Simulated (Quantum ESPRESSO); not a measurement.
# Simulated XPS, UPS and emission spectra of HgS, part 6 of 15

What would valence photoemission of HgS look like, and what sets its shape?

Quantum ESPRESSO 7.5; DFT, PBE, plane waves, ultrasoft GBRV pseudopotentials, scalar-relativistic (the session's first sound run).

So far. Step 5 (The base run: bands): The path shows an indirect gap of 1.43 eV (valence top between Γ and A, conduction bottom at Γ). The least direct gap is 1.46 eV. Step 6 (With spin–orbit coupling: self-consistent run): The run ends at a pressure of 3.59 GPa, with forces up to 0.23 eV/Å.

### Step 7. With spin–orbit coupling: levels for the DOS

Level of this step: DFT, PBE, plane waves, norm-conserving PseudoDojo pseudopotentials, with spin-orbit coupling (Quantum ESPRESSO).

The levels for the density of states are solved on the fixed potential, without another SCF cycle.

The input, nscf.in:

```
&control
  calculation = 'nscf'
  prefix = 'pes'
  outdir = './tmp'
  pseudo_dir = './pp'
  verbosity = 'high'
/
&system
  ibrav = 0
  nat = 6
  ntyp = 2
  ecutwfc = 66.0
  ecutrho = 264.0
  occupations = 'smearing'
  nbnd = 110
  smearing = 'fd'
  degauss = 0.00147
  noncolin = .true.
  lspinorb = .true.
/
&electrons
  conv_thr = 3.6e-08
  mixing_beta = 0.5
  electron_maxstep = 120
  diago_full_acc = .true.
/
ATOMIC_SPECIES
Hg 200.5920 Hg.upf
S 32.0600 S.upf
CELL_PARAMETERS angstrom
 4.145000000 0.000000000 0.000000000
 -2.072500000 3.589675299 0.000000000
 0.000000000 0.000000000 9.496000000
ATOMIC_POSITIONS crystal
Hg 0.280200000 0.280200000 0.000000000
Hg 0.000000000 0.719800000 0.333333333
Hg 0.719800000 0.000000000 0.666666667
S 0.511100000 0.511100000 0.500000000
S 0.000000000 0.488900000 0.833333333
S 0.488900000 0.000000000 0.166666667
K_POINTS automatic
12 12 4 0 0 0
```

The run is started by

```console
OMP_NUM_THREADS=1 mpirun -n 4 pw.x -nk 4 -in nscf.in > nscf.out
```

Output:

```text
[banner, memory and clock lines left out]
Program PWSCF v.7.5 starts

          URL

     Atomic positions and unit cell read from directory:
     ./tmp/pes.save/

     Message from routine setup:
     using ibrav=0 with symmetry is DISCOURAGED, use correct ibrav instead

     G-vector sticks info

     bravais-lattice index     =            0
     lattice parameter (alat)  =       7.8329  a.u.
     unit-cell volume          =     953.4919 (a.u.)^3
     number of atoms/cell      =            6
     number of atomic types    =            2
     number of electrons       =        78.00
     number of Kohn-Sham states=          110
     kinetic-energy cutoff     =      66.0000  Ry
     charge density cutoff     =     264.0000  Ry
     Exchange-correlation= PBE
                           (   1   4   3   4   0   0   0)
     Non magnetic calculation with spin-orbit

     celldm(1)=   7.832915  celldm(2)=   0.000000  celldm(3)=   0.000000
     celldm(4)=   0.000000  celldm(5)=   0.000000  celldm(6)=   0.000000

     crystal axes: (cart. coord. in units of alat)
               a(1) = (   1.000000   0.000000   0.000000 )
               a(2) = (  -0.500000   0.866025   0.000000 )
               a(3) = (   0.000000   0.000000   2.290953 )

     reciprocal axes: (cart. coord. in units 2 pi/alat)
               b(1) = (  1.000000  0.577350 -0.000000 )
               b(2) = (  0.000000  1.154701  0.000000 )
               b(3) = (  0.000000 -0.000000  0.436500 )

     PseudoPot. # 1 for Hg read from file:
     ./pp/Hg.upf
     Pseudo is Norm-conserving + core correction, Zval = 20.0
     Generated using ONCVPSP code by D. R. Hamann
     Using radial grid of 1246 points, 12 beta functions with:
                l(1) =   0
                l(2) =   0
                l(3) =   1
                l(4) =   1
                l(5) =   1
                l(6) =   1
                l(7) =   2
                l(8) =   2
                l(9) =   2
               l(10) =   2
               l(11) =   3
               l(12) =   3

     PseudoPot. # 2 for S  read from file:
     ./pp/S.upf
     Pseudo is Norm-conserving + core correction, Zval =  6.0
     Generated using ONCVPSP code by D. R. Hamann
     Using radial grid of 1146 points, 10 beta functions with:
                l(1) =   0
                l(2) =   0
                l(3) =   1
                l(4) =   1
                l(5) =   1
                l(6) =   1
                l(7) =   2
                l(8) =   2
                l(9) =   2
               l(10) =   2

     atomic species   valence    mass     pseudopotential
     Hg               20.00   200.59200     Hg( 1.00)
     S                 6.00    32.06000     S ( 1.00)

      6 Sym. Ops. (no inversion) found ( 4 have fractional translation)

                                    s                        frac. trans.

      isym =  1     identity

 cryst.   s( 1) = (     1          0          0      )
                  (     0          1          0      )
                  (     0          0          1      )

 cart.    s( 1) = (  1.0000000 -0.0000000  0.0000000 )
                  (  0.0000000  1.0000000  0.0000000 )
                  (  0.0000000  0.0000000  1.0000000 )

      isym =  2     180 deg rotation - cart. axis [1,0,0]

 cryst.   s( 2) = (     1          0          0      )    f =( -0.0000000 )
                  (    -1         -1          0      )       (  0.0000000 )
                  (     0          0         -1      )       ( -0.3333333 )

 cart.    s( 2) = (  1.0000000  0.0000000  0.0000000 )    f =( -0.0000000 )
                  (  0.0000000 -1.0000000  0.0000000 )       (  0.0000000 )
                  (  0.0000000  0.0000000 -1.0000000 )       ( -0.7636510 )

      isym =  3     120 deg rotation - cryst. axis [0,0,1]

 cryst.   s( 3) = (     0          1          0      )    f =( -0.0000000 )
                  (    -1         -1          0      )       (  0.0000000 )
                  (     0          0          1      )       (  0.3333333 )

 cart.    s( 3) = ( -0.5000000 -0.8660254  0.0000000 )    f =( -0.0000000 )
                  (  0.8660254 -0.5000000  0.0000000 )       (  0.0000000 )
                  (  0.0000000  0.0000000  1.0000000 )       (  0.7636510 )

      isym =  4     120 deg rotation - cryst. axis [0,0,-1]

 cryst.   s( 4) = (    -1         -1          0      )    f =( -0.0000000 )
                  (     1          0          0      )       (  0.0000000 )
                  (     0          0          1      )       ( -0.3333333 )

 cart.    s( 4) = ( -0.5000000  0.8660254  0.0000000 )    f =( -0.0000000 )
                  ( -0.8660254 -0.5000000  0.0000000 )       (  0.0000000 )
                  (  0.0000000  0.0000000  1.0000000 )       ( -0.7636510 )

      isym =  5     180 deg rotation - cryst. axis [0,1,0]

 cryst.   s( 5) = (    -1         -1          0      )    f =( -0.0000000 )
                  (     0          1          0      )       (  0.0000000 )
                  (     0          0         -1      )       (  0.3333333 )

 cart.    s( 5) = ( -0.5000000 -0.8660254  0.0000000 )    f =( -0.0000000 )
                  ( -0.8660254  0.5000000  0.0000000 )       (  0.0000000 )
                  (  0.0000000  0.0000000 -1.0000000 )       (  0.7636510 )

      isym =  6     180 deg rotation - cryst. axis [1,1,0]

 cryst.   s( 6) = (     0          1          0      )
                  (     1          0          0      )
                  (     0          0         -1      )

 cart.    s( 6) = ( -0.5000000  0.8660254  0.0000000 )
                  (  0.8660254  0.5000000  0.0000000 )
                  (  0.0000000  0.0000000 -1.0000000 )

   Cartesian axes

     site n.     atom                  positions (alat units)
         1        Hg     tau(   1) = (   0.1401000   0.2426603   0.0000000  )
         2        Hg     tau(   2) = (  -0.3599000   0.6233651   0.7636510  )
         3        Hg     tau(   3) = (   0.7198000   0.0000000   1.5273020  )
         4        S      tau(   4) = (   0.2555500   0.4426256   1.1454765  )
         5        S      tau(   5) = (  -0.2444500   0.4233998   1.9091275  )
         6        S      tau(   6) = (   0.4889000   0.0000000   0.3818255  )

   Crystallographic axes

     site n.     atom                  positions (cryst. coord.)
         1        Hg     tau(   1) = (  0.2802000  0.2802000  0.0000000  )
         2        Hg     tau(   2) = ( -0.0000000  0.7198000  0.3333333  )
         3        Hg     tau(   3) = (  0.7198000  0.0000000  0.6666667  )
         4        S      tau(   4) = (  0.5111000  0.5111000  0.5000000  )
         5        S      tau(   5) = ( -0.0000000  0.4889000  0.8333333  )
[...]
occupation numbers
[...]
0.0000   0.0000   0.0000   0.0000   0.0000   0.0000

          k = 0.0000 0.0000-0.2182 (  8662 PWs)   bands (ev):

  -105.1615-105.1615-105.1615-105.1615-105.1615-105.1615 -67.1508 -67.1508
[...]
18.0588  18.0588  19.0884  19.0884  19.3862  19.3862

     occupation numbers
[...]
0.0000   0.0000   0.0000   0.0000   0.0000   0.0000

          k = 0.0000 0.0962 0.0000 (  8623 PWs)   bands (ev):

  -105.1615-105.1615-105.1615-105.1615-105.1615-105.1615 -67.1507 -67.1507
[...]
18.8229  18.9901  19.1963  19.2657  19.4618  19.5249

     occupation numbers
[...]
0.0000   0.0000   0.0000   0.0000   0.0000   0.0000

          k = 0.0000 0.0962 0.1091 (  8599 PWs)   bands (ev):

  -105.1615-105.1615-105.1615-105.1615-105.1615-105.1615 -67.1507 -67.1507
[...]
18.5893  18.7327  19.2179  19.2538  19.2889  19.3694

     occupation numbers
[...]
0.0000   0.0000   0.0000   0.0000   0.0000   0.0000

          k = 0.0000 0.0962-0.2182 (  8644 PWs)   bands (ev):

  -105.1615-105.1615-105.1615-105.1615-105.1615-105.1615 -67.1508 -67.1508
[...]
18.3336  18.3728  19.1027  19.1541  19.5419  19.5774

     occupation numbers
[...]
0.0000   0.0000   0.0000   0.0000   0.0000   0.0000

          k = 0.0000 0.1925 0.0000 (  8615 PWs)   bands (ev):

  -105.1615-105.1615-105.1615-105.1615-105.1615-105.1615 -67.1507 -67.1507
[...]
18.7313  18.8587  19.3783  19.5296  19.6325  19.6985

     occupation numbers
[...]
0.0000   0.0000   0.0000   0.0000   0.0000   0.0000

          k = 0.0000 0.1925 0.1091 (  8606 PWs)   bands (ev):

  -105.1615-105.1615-105.1615-105.1615-105.1615-105.1615 -67.1507 -67.1507
[...]
18.9439  19.1260  19.1519  19.2244  19.3580  19.3996

     occupation numbers
[...]
0.0000   0.0000   0.0000   0.0000   0.0000   0.0000

          k = 0.0000 0.1925-0.2182 (  8640 PWs)   bands (ev):

  -105.1615-105.1615-105.1615-105.1615-105.1615-105.1615 -67.1508 -67.1508
[...]
occupation numbers
[...]
k = 0.0000 0.2887 0.0000 (  8636 PWs)   bands (ev):

  -105.1615-105.1615-105.1615-105.1615-105.1615-105.1615 -67.1507 -67.1507
[...]
occupation numbers
[...]
k = 0.0000 0.2887 0.1091 (  8633 PWs)   bands (ev):

  -105.1615-105.1615-105.1615-105.1615-105.1615-105.1615 -67.1508 -67.1507
[...]
occupation numbers
[...]
k = 0.0000 0.2887-0.2182 (  8638 PWs)   bands (ev):

  -105.1615-105.1615-105.1615-105.1615-105.1615-105.1615 -67.1508 -67.1508
[...]
occupation numbers
[...]
k = 0.0000 0.3849 0.0000 (  8628 PWs)   bands (ev):

  -105.1615-105.1615-105.1615-105.1615-105.1615-105.1615 -67.1507 -67.1507
[...]
occupation numbers
[...]
k = 0.0000 0.3849 0.1091 (  8630 PWs)   bands (ev):

  -105.1615-105.1615-105.1615-105.1615-105.1615-105.1615 -67.1508 -67.1508
[...]
occupation numbers
[...]
k = 0.0000 0.3849-0.2182 (  8628 PWs)   bands (ev):

  -105.1615-105.1615-105.1615-105.1615-105.1615-105.1615 -67.1508 -67.1508
[...]
occupation numbers
[...]
k = 0.0000 0.4811 0.0000 (  8628 PWs)   bands (ev):

  -105.1615-105.1615-105.1615-105.1615-105.1615-105.1615 -67.1507 -67.1507
[...]
occupation numbers
[...]
k = 0.0000 0.4811 0.1091 (  8624 PWs)   bands (ev):

[...]
k = 0.0000 0.4811-0.2182 (  8642 PWs)   bands (ev):

[...]
k = 0.0000-0.5774 0.0000 (  8648 PWs)   bands (ev):

[...]
k = 0.0000-0.5774 0.1091 (  8636 PWs)   bands (ev):

[...]
k = 0.0000-0.5774-0.2182 (  8624 PWs)   bands (ev):

[...]
k = 0.0833 0.1443 0.0000 (  8620 PWs)   bands (ev):

[...]
k = 0.0833 0.1443 0.1091 (  8604 PWs)   bands (ev):

[...]
k = 0.0833 0.1443-0.2182 (  8622 PWs)   bands (ev):

[...]
k = 0.0833 0.2406 0.0000 (  8609 PWs)   bands (ev):

[...]
k = 0.0833 0.2406 0.1091 (  8617 PWs)   bands (ev):

[...]
k = 0.0833 0.2406-0.2182 (  8612 PWs)   bands (ev):

[...]
k = 0.0833 0.3368-0.2182 (  8626 PWs)   bands (ev):

[...]
k = 0.0833 0.4330-0.2182 (  8626 PWs)   bands (ev):

[...]
k = 0.0833 0.5292 0.1091 (  8646 PWs)   bands (ev):

[...]
k = 0.0833 0.5292-0.2182 (  8638 PWs)   bands (ev):

[...]
k = 0.1667 0.2887 0.0000 (  8614 PWs)   bands (ev):

[...]
k = 0.1667 0.2887 0.1091 (  8624 PWs)   bands (ev):

[...]
occupation numbers
[...]
k = 0.1667 0.2887-0.2182 (  8620 PWs)   bands (ev):

  -105.1615-105.1615-105.1615-105.1615-105.1615-105.1615 -67.1508 -67.1508
[...]
occupation numbers
[...]
k = 0.1667 0.3849 0.0000 (  8649 PWs)   bands (ev):

  -105.1615-105.1615-105.1615-105.1615-105.1615-105.1615 -67.1507 -67.1507
[...]
occupation numbers
[...]
k = 0.1667 0.3849 0.1091 (  8629 PWs)   bands (ev):

  -105.1615-105.1615-105.1615-105.1615-105.1615-105.1615 -67.1508 -67.1508
[...]
occupation numbers
[...]
k = 0.1667 0.3849-0.2182 (  8622 PWs)   bands (ev):

  -105.1615-105.1615-105.1615-105.1615-105.1615-105.1615 -67.1508 -67.1508
[...]
occupation numbers
[...]
0.0000   0.0000   0.0000   0.0000   0.0000   0.0000

          k = 0.1667 0.4811 0.0000 (  8642 PWs)   bands (ev):

  -105.1615-105.1615-105.1615-105.1615-105.1615-105.1615 -67.1507 -67.1507
[...]
19.7502  19.8344  20.0426  20.1289  20.7198  20.8319

     occupation numbers
[...]
0.0000   0.0000   0.0000   0.0000   0.0000   0.0000

          k = 0.1667 0.4811 0.1091 (  8640 PWs)   bands (ev):

  -105.1615-105.1615-105.1615-105.1615-105.1615-105.1615 -67.1508 -67.1508
[...]
19.7058  19.7981  20.0974  20.2557  21.0437  21.0909

     occupation numbers
[...]
0.0000   0.0000   0.0000   0.0000   0.0000   0.0000

          k = 0.1667 0.4811-0.2182 (  8644 PWs)   bands (ev):

  -105.1615-105.1615-105.1615-105.1615-105.1615-105.1615 -67.1508 -67.1508
[...]
19.7865  19.8192  20.2137  20.3136  21.0416  21.1339

     occupation numbers
[...]
0.0000   0.0000   0.0000   0.0000   0.0000   0.0000

          k = 0.1667 0.5774 0.0000 (  8652 PWs)   bands (ev):

  -105.1615-105.1615-105.1615-105.1615-105.1615-105.1615 -67.1507 -67.1507
[...]
2.0337   2.0384   2.3585   2.4328   2.6401   2.6516   3.1830   3.1878
     3.2776   3.3068   3.4618   3.4904   3.5298   3.5608   3.6843   3.7117
     3.8008   3.8229   4.0758   4.0910   4.6895   4.6907   4.8912   4.9121
     5.3594   5.3728   5.6183   5.6260   6.2734   6.2880   7.1015   7.1558
     7.6822   7.7417   7.9123   7.9756   8.0640   8.0906  10.9653  10.9717
    11.7468  11.7779  12.4396  12.4400  13.1067  13.1979  13.6991  13.7758
    15.0050  15.0307  15.3413  15.4909  15.6074  15.6302  16.4071  16.4517
    17.1462  17.1935  17.7121  17.7779  19.2859  19.3069  19.6734  19.7257
    19.7865  19.8060  20.3020  20.3142  20.8946  20.9119

     occupati
```

Elapsed: 11 min, on 4 MPI ranks of Arm Neoverse V2, shared host.

Numbers from this step:

```yaml
fermi_energy: 9.630 eV
```

(Part 6 of 15 ends here.)

[Logs are printed without paths, hosts, clocks, repeated set-up lines and the standing remarks that a program may print on its own settings, such as how far it seeks lower states.]

[Hosts, paths, dates, database ids (printed as entryN), source tags and the programs' standing remarks are cut or masked in the printed files.]

[Maps of the electrostatic potential energy from the unnamed code leave out the sawtooth potential of an applied field or a dipole correction, so their vacuum need not be flat; work functions include it.]

[Peak lists hold at most the 14 tallest peaks of each spectrum; further lines can be left out.]
